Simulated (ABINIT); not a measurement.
# TePb (Fm-3m): G0W0 with ABINIT, start to end

How does a plane-wave GW calculation on TePb (Fm-3m) run from the first input to the gap?

Program: ABINIT 10.8.3. Level of theory: PBE and many-body steps on it, plane waves. Results are calculated unless marked as measured.

**The experiments to reproduce.**

- Gap 0.19 eV: direct gap at L; earlier experiment (Expt. column of Table 1); 4 K; bulk crystal (literature value) (quoted in “Electronic band structure of epitaxial PbTe (111) thin films observed by angle-resolved photoemission spectroscopy”, 2017, arxiv:1704.07516).

- Gap 0.32 eV: direct gap at L; earlier experiment (Expt. column of Table 1); 300 K; bulk crystal (literature value) (quoted in “Electronic band structure of epitaxial PbTe (111) thin films observed by angle-resolved photoemission spectroscopy”, 2017, arxiv:1704.07516).

- Gap 0.37 eV: thermally activated gap from Seebeck maximum; Seebeck coefficient maximum; bulk crystal (Bridgman-grown p-type crystal, maximum near 450-500 K) (“Site-Specific Contributions to the Band Inversion in a Topological Crystalline Insulator”, 2015, arxiv:1506.06328).

## (1) The structure

Symmetry: Fm-3m, No. 225, cubic system. Conventional cell: a = 6.462 Å, b = 6.462 Å, c = 6.462 Å, α = 90.00°, β = 90.00°, γ = 90.00°. Nearest to Te lie 6 Pb at 3.23 Å. Pb has 6 Te at 3.23 Å nearest. Farther neighbours and most contacts between anions are not listed.

The cell and positions come from the Crystallography Open Database and are kept as given unless a step says otherwise. Spin-orbit coupling is left out unless a step names it.

## (2) Ground state

This step: ABINIT 10.8.3; DFT, PBE, plane waves, norm-conserving pseudopotentials.

The ground-state density comes first.

File run.abi:

```
acell 3*1.0 Angstrom
rprim 
  -0.000000000000 3.231000000000 3.231000000000
  3.231000000000 0.000000000000 3.231000000000
  3.231000000000 3.231000000000 0.000000000000
ntypat 2
znucl 52 82
natom 2
typat 1 2
xred 
  0.500000000000 0.500000000000 0.500000000000
  0.000000000000 -0.000000000000 -0.000000000000
pp_dirpath "pseudos"
pseudos "Te.upf, Pb.upf"
ecut 39
ngkpt 6 6 6
nshiftk 1
shiftk 0 0 0
kptopt 1
chksymbreak 0
nband 28
occopt 1
tolvrs 1e-10
nstep 60
prtwf 0
optforces 0
optstress 0
indata_prefix "in"
outdata_prefix "out"
tmpdata_prefix "tmp"
```

Started as:

```sh
$ OMP_NUM_THREADS=1 mpirun -n 8 abinit run.abi > log
```

Numbers of over 12 decimals in the logs are rounded to 6 here.

The program printed:

```text
.Version 10.8.3 of ABINIT. v10.8.2 released Aug 2026.

 Symmetries : space group Fm -3 m (#225); Bravais cF (face-center cubic)
================================================================================
 Values of the parameters that define the memory need of the present run
     intxc =       0    ionmov =       0      iscf =       7    lmnmax =       8
     lnmax =       8     mgfft =      50  mpssoang =       4    mqgrid =    3001
     natom =       2  nloc_mem =       1    nspden =       1   nspinor =       1
    nsppol =       1      nsym =      48    n1xccc =    2501    ntypat =       2
    occopt =       1   xclevel =       2
-    mband =          28        mffmem =           1         mkmem =           2
       mpw =        5330          nfft =      125000          nkpt =          16
================================================================================
  Rough estimation (10% accuracy) of disk space for files :
================================================================================

--------------------------------------------------------------------------------
------------- Echo of variables that govern the present computation ------------
--------------------------------------------------------------------------------
 -outvars: echo values of preprocessed input variables --------
            acell      1.8897261259E+00  1.8897261259E+00  1.8897261259E+00 Bohr

      chksymbreak           0
             ecut      3.90000000E+01 Hartree
-          fftalg         312

              ixc     -101130
              kpt      0.00000000E+00  0.00000000E+00  0.00000000E+00
                       1.66666667E-01  0.00000000E+00  0.00000000E+00
                       3.33333333E-01  0.00000000E+00  0.00000000E+00
                       5.00000000E-01  0.00000000E+00  0.00000000E+00
                       1.66666667E-01  1.66666667E-01  0.00000000E+00
                       3.33333333E-01  1.66666667E-01  0.00000000E+00
                       5.00000000E-01  1.66666667E-01  0.00000000E+00
                      -3.33333333E-01  1.66666667E-01  0.00000000E+00
                      -1.66666667E-01  1.66666667E-01  0.00000000E+00
   [... 5 further rows ...]
                      -3.33333333E-01  3.33333333E-01  1.66666667E-01
                      -3.33333333E-01  5.00000000E-01  1.66666667E-01
         kptrlatt        6    0    0      0    6    0      0    0    6
          kptrlen      5.18086259E+01
P           mkmem           2
            natom           2
            nband          28
            ngfft          50      50      50
             nkpt          16
            nstep          60
             nsym          48
           ntypat           2
              occ      2.000000  2.000000  2.000000  2.000000  2.000000  2.000000
                       2.000000  2.000000  2.000000  2.000000  2.000000  2.000000
                       2.000000  2.000000  2.000000  2.000000  2.000000  2.000000
                       2.000000  2.000000  2.000000  2.000000  2.000000  0.000000
                       0.000000  0.000000  0.000000  0.000000
        optforces           0
        optstress           0
            prtwf           0
            rprim     -0.0000000000E+00  3.2310000000E+00  3.2310000000E+00
[...]
spgroup         225

           tolvrs      1.00000000E-10

             xred      5.0000000000E-01  5.0000000000E-01  5.0000000000E-01
[...]
znucl       52.00000   82.00000

================================================================================

 chkinp: Checking input parameters for consistency.

================================================================================
== DATASET  1 ==================================================================
-   mpi_nproc: 8, omp_nthreads: 1 (-1 if OMP is not activated)

--- !DatasetInfo
iteration_state: {dtset: 1, }
dimensions: {natom: 2, nkpt: 16, mband: 28, nsppol: 1, nspinor: 1, nspden: 1, mpw: 5330, }
cutoff_energies: {ecut:  39.0, pawecutdg:  -1.0, }
electrons: {nelect:   4.60000000E+01, charge:   0.00000000E+00, occopt:   1.00000000E+00, tsmear:   1.00000000E-02, }

 Real(R)+Recip(G) space primitive vectors, cartesian coordinates (Bohr,Bohr^-1):
 R(1)=  0.0000000  6.1057051  6.1057051  G(1)= -0.0818906  0.0818906  0.0818906
 R(2)=  6.1057051  0.0000000  6.1057051  G(2)=  0.0818906 -0.0818906  0.0818906
 R(3)=  6.1057051  6.1057051  0.0000000  G(3)=  0.0818906  0.0818906 -0.0818906
 Unit cell volume ucvol=  4.5523692E+02 bohr^3
 Angles (23,13,12)=  6.00000000E+01  6.00000000E+01  6.00000000E+01 degrees

 getcut: wavevector=  0.0000  0.0000  0.0000  ngfft=  50  50  50
         ecut(hartree)=     39.000   => boxcut(ratio)=   2.06061

--- Pseudopotential description ------------------------------------------------
- Te Generated using ONCVPSP code by D. R. Hamann
- 52.00000  24.00000  220131                  znucl, zion, pspdat
12 -101130 3 -1 1294                          pspcod,pspxc,lmax,lloc,mmax
     nproj     2     2     2     2
  pspatm : epsatm=   28.89495404
         --- l  ekb(1:nproj) -->
[...]
pspatm: atomic psp has been read  and splines computed

- Pb Generated using ONCVPSP code by D. R. Hamann
- 82.00000  22.00000  220131                  znucl, zion, pspdat
12 -101130 3 -1 1692                          pspcod,pspxc,lmax,lloc,mmax
     nproj     2     2     2     1
  pspatm : epsatm=   27.21822286
         --- l  ekb(1:nproj) -->
[...]
2    3.424574    0.432546
             3    9.337611
 pspatm: atomic psp has been read  and splines computed

   2.58120614E+03                                ecore*ucvol(ha*bohr**3)
--------------------------------------------------------------------------------

_setup2: Arith. and geom. avg. npw (full set) are    5295.940    5295.913

================================================================================

--- !BeginCycle
iteration_state: {dtset: 1, }
solver: {iscf: 7, nstep: 60, nline: 4, wfoptalg: 0, }
tolerances: {tolvrs: 1.00E-10, }

     iter   Etot(hartree)      deltaE(h)  residm     vres2
 ETOT  1  -489.75513023802    -4.898E+02 4.680E-01 1.026E+02
 ETOT  2  -490.29503621248    -5.399E-01 8.011E-03 3.748E+01
 ETOT  3  -490.30286741249    -7.831E-03 6.513E-04 6.436E-01
 ETOT  4  -490.30296971568    -1.023E-04 2.987E-04 2.769E-02
 ETOT  5  -490.30296999986    -2.842E-07 1.499E-02 8.759E-03
 ETOT  6  -490.30297107644    -1.077E-06 1.814E-03 2.851E-04
 ETOT  7  -490.30297110890    -3.246E-08 2.783E-04 3.583E-06
 ETOT  8  -490.30297110969    -7.878E-10 1.361E-05 2.931E-07
 ETOT  9  -490.30297110977    -7.731E-11 4.248E-06 1.094E-08
 ETOT 10  -490.30297110976     1.017E-11 3.589E-06 6.541E-12

 At SCF step   10       vres2   =  6.54E-12 < tolvrs=  1.00E-10 =>converged.

--- !ResultsGS
iteration_state: {dtset: 1, }
comment   : Summary of ground state results
lattice_vectors:
- [ -0.0000000,   6.1057051,   6.1057051, ]
- [  6.1057051,   0.0000000,   6.1057051, ]
- [  6.1057051,   6.1057051,   0.0000000, ]
lattice_lengths: [   8.63477,    8.63477,    8.63477, ]
lattice_angles: [ 60.000,  60.000,  60.000, ] # degrees, (23, 13, 12)
lattice_volume:   4.5523692E+02
convergence: {deltae:  1.017E-11, res2:  6.541E-12, residm:  3.589E-06, diffor:  0.000E+00, }
etotal    :  -4.90302971E+02
entropy   :   0.00000000E+00
fermie    :   2.65657788E-01
cartesian_stress_tensor: null
pressure_GPa: null
xred      :
- [  5.0000E-01,   5.0000E-01,   5.0000E-01, Te]
- [  0.0000E+00,   0.0000E+00,   0.0000E+00, Pb]
cartesian_forces: null
force_length_stats: {min: null, max: null, mean: null, }

 Integrated electronic density in atomic spheres:
 ------------------------------------------------
 Atom  Sphere_radius  Integrated_density
    1        2.00000         19.93984707
    2        2.00000         18.01506002
================================================================================

 ----iterations are completed or convergence reached----

 Mean square residual over all n,k,spin=   17.908E-09; max=  35.893E-07
 reduced coordinates (array xred) for    2 atoms
       0.500000000000      0.500000000000      0.500000000000
       0.000000000000      0.000000000000      0.000000000000
 rms dE/dt=  0.0000E+00; max dE/dt=  0.0000E+00; dE/dt below (all hartree)
    1       0.000000000000      0.000000000000      0.000000000000
    2       0.000000000000      0.000000000000      0.000000000000

 cartesian coordinates (angstrom) at end:
    1      3.231000     3.231000     3.231000
    2      0.000000     0.000000     0.000000
 length scales=  1.889726125908  1.889726125908  1.889726125908 bohr
              =  1.000000000000  1.000000000000  1.000000000000 angstroms
 prteigrs : about to open file out_EIG
 Fermi (or HOMO) energy (hartree) =   0.26566   Average Vxc (hartree)=  -0.36111
 Eigenvalues (hartree) for nkpt=  16  k points:
 kpt#   1, nband= 28, wtk=  0.00463, kpt=  0.0000  0.0000  0.0000 (reduced coord)
  -5.57534   -4.86605   -3.73818   -3.73818   -3.73818   -2.72304   -2.72304   -2.72304
  -1.06294   -1.06294   -1.06272   -1.06272   -1.06272   -0.34908   -0.34908   -0.34878
  -0.34878   -0.34878   -0.17603    0.05977    0.21621    0.21621    0.21621    0.41558
   0.41558    0.41558    0.47988    0.47988
 prteigrs : prtvol=0 or 1, do not print more k-points.

--- !EnergyTerms
iteration_state     : {dtset: 1, }
comment             : Components of total free energy in Hartree
kinetic             :  1.53508955468973E+02
hartree             :  1.59465928395627E+02
xc                  : -7.01572334167296E+01
Ewald energy        : -2.46110466109424E+02
psp_core            :  5.67002818078489E+00
local_psp           : -4.92244295250950E+02
non_local_psp       : -4.35888378038172E-01
total_energy        : -4.90302971109756E+02
total_energy_eV     : -1.33418235244196E+04
band_energy         : -7.29033197499028E+01

== END DATASET(S) ==============================================================
================================================================================

 -outvars: echo values of variables after computation  --------
           etotal     -4.9030297111E+02
            nband          28
             nkpt          16
          spgroup         225
 [... the other variables as echoed above ...]

 Calculation completed.
```

Wall time 26 s (8 MPI ranks of Arm Neoverse N1, shared host); peak memory 0.7 GiB.

This step gave:

```
total energy               : -13341.8235 eV
gap                        : 0.7388 eV
k of the valence top       : 0.5, 0, 0
k of the conduction bottom : 0.5, 0, 0
least direct gap           : 0.7388 eV
```

The gap is direct, at (0.500, 0.000, 0.000).

(Continued in part 2 of 3.)

[Paths, hosts, dates, memory and timing lines, banners, echoed tables and standing remarks are left out of the program output.]

[Logs are printed without paths, hosts, clocks, repeated set-up lines and the standing remarks that a program may print on its own settings, such as how far it seeks lower states.]

[Runs of the session that timed out or met a known fault of the program may be left out.]

[Hosts, paths, dates, database ids (printed as entryN), source tags and the programs' standing remarks are cut or masked in the printed files.]

[G0W0 gaps are taken among the corrected bands and points alone; a level outside them can change the order at an edge.]

[Where the unnamed code stands beside ABINIT at settings called matched, ABINIT's density can come from a denser mesh and the files from another edition; pairs whose starting gaps differed by over 0.03 eV were left out, so agreement reads better than it is.]
